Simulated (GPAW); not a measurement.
Consider SnP (I4mm).

```xyz
2
Lattice="-1.9155 1.9155 2.9815 1.9155 -1.9155 2.9815 1.9155 1.9155 -2.9815" Properties=species:S:1:pos:R:3 pbc="T T T"
Sn    0.0000    0.0000    0.0000
P     0.0000    0.0000    2.5522
```

Absorber: atom 2, with 1 Sn at 2.55 Å and 4 Sn at 2.74 Å (distorted square pyramidal, site symmetry 4mm). Method: GPAW, LDA, excited-electron core hole (neutral cell), 12-atom cell with 6.8 Å between holes, 6×6×5 k points, dipole transitions, Gaussian full width 0.9 eV up to 4 eV, rising linearly to 3.5 eV at 25 eV.

Question: What does the P K edge look like?

Main maxima up to 24 eV above the zero (height): 0.5 eV (1.23), 2.9 eV (2.17), 4.0 eV (2.11) and 15.7 eV (0.85). A K edge sees empty p states on the absorber. The total-energy difference is 2146.39 eV. One term is added: -15.84 eV, since the hole is spin-paired here and a spin-polarised one costs that much less in the free atom (computed apart). The photon energy is then 2130.55 eV. The functional leaves an error in such absolute values: in the free atom LDA prices this hole 8.5 eV below PBE (computed apart), and PBE is itself good to a few eV.

The P K spectrum (energy from the lowest empty level; intensity scaled to a mean of 1 over the first 20 eV; polarised curves are means over the symmetry-equivalent atoms):

```
E (eV)  isotropic  ε ⊥ c  ε ∥ c
  -2.0       0.00   0.00   0.00
  -1.0       0.01   0.01   0.00
   0.0       0.75   0.97   0.32
   1.0       0.88   1.01   0.62
   2.0       1.46   0.98   2.43
   3.0       2.16   2.13   2.23
   4.0       2.11   2.30   1.74
   5.0       1.44   1.46   1.40
   6.0       1.20   1.26   1.07
   7.0       1.00   1.11   0.80
   8.0       0.67   0.80   0.42
   9.0       0.51   0.55   0.42
  10.0       0.53   0.46   0.68
  11.0       0.65   0.44   1.09
  12.0       0.78   0.60   1.14
  13.0       0.82   0.79   0.87
  14.0       0.80   0.81   0.79
  15.0       0.83   0.82   0.86
  16.0       0.85   0.84   0.87
  17.0       0.81   0.82   0.81
  18.0       0.78   0.78   0.78
  19.0       0.77   0.77   0.76
  20.0       0.78   0.81   0.73
  21.0       0.83   0.89   0.71
  22.0       0.91   1.00   0.72
  23.0       1.00   1.11   0.79
  24.0       1.08   1.17   0.89
  25.0       1.10   1.16   0.99
  26.0       1.04   1.06   1.01
  27.0       0.94   0.93   0.96
  28.0       0.85   0.82   0.92
  29.0       0.83   0.79   0.93
  30.0       0.89   0.84   0.99
```

The primitive cell holds an odd number of electrons, so a spin-paired run has to come out metallic; that is right for a metal, but some such compounds are magnetic or distorted insulators. The structure is a published determination, not relaxed.

Measured cost of the runs behind these results (GPAW, LDA, SnP, cutoff 430 eV), all on 4 MPI ranks of Arm Neoverse V2, shared host:

| run | atoms | k-mesh | spectrum's k-mesh | empty bands | core hole | wall time |
| --- | --- | --- | --- | --- | --- | --- |
| SCF | 2 | 9×9×9 | – | – | – | 5 s |
| core-level spectrum | 12 | 5×5×4 | 6×6×5 | 159 | XCH | 10 min |

[Banner, clock and machine lines of the logs are left out without a mark of their own.]

[Logs are printed without paths, hosts, clocks, repeated set-up lines and the standing remarks that a program may print on its own settings, such as how far it seeks lower states.]

[Hosts, paths, dates, database ids (printed as entryN), source tags and the programs' standing remarks are cut or masked in the printed files.]

[Lists of maxima count a maximum above −3 eV only where it reaches 4 % of the highest in the window and stands out from its surroundings by 2 % of it (1.5 % where it reaches 55 %); shoulders and weaker maxima are passed over, and of the rest the first, up to two pre-edge ones and the few strongest are named.]
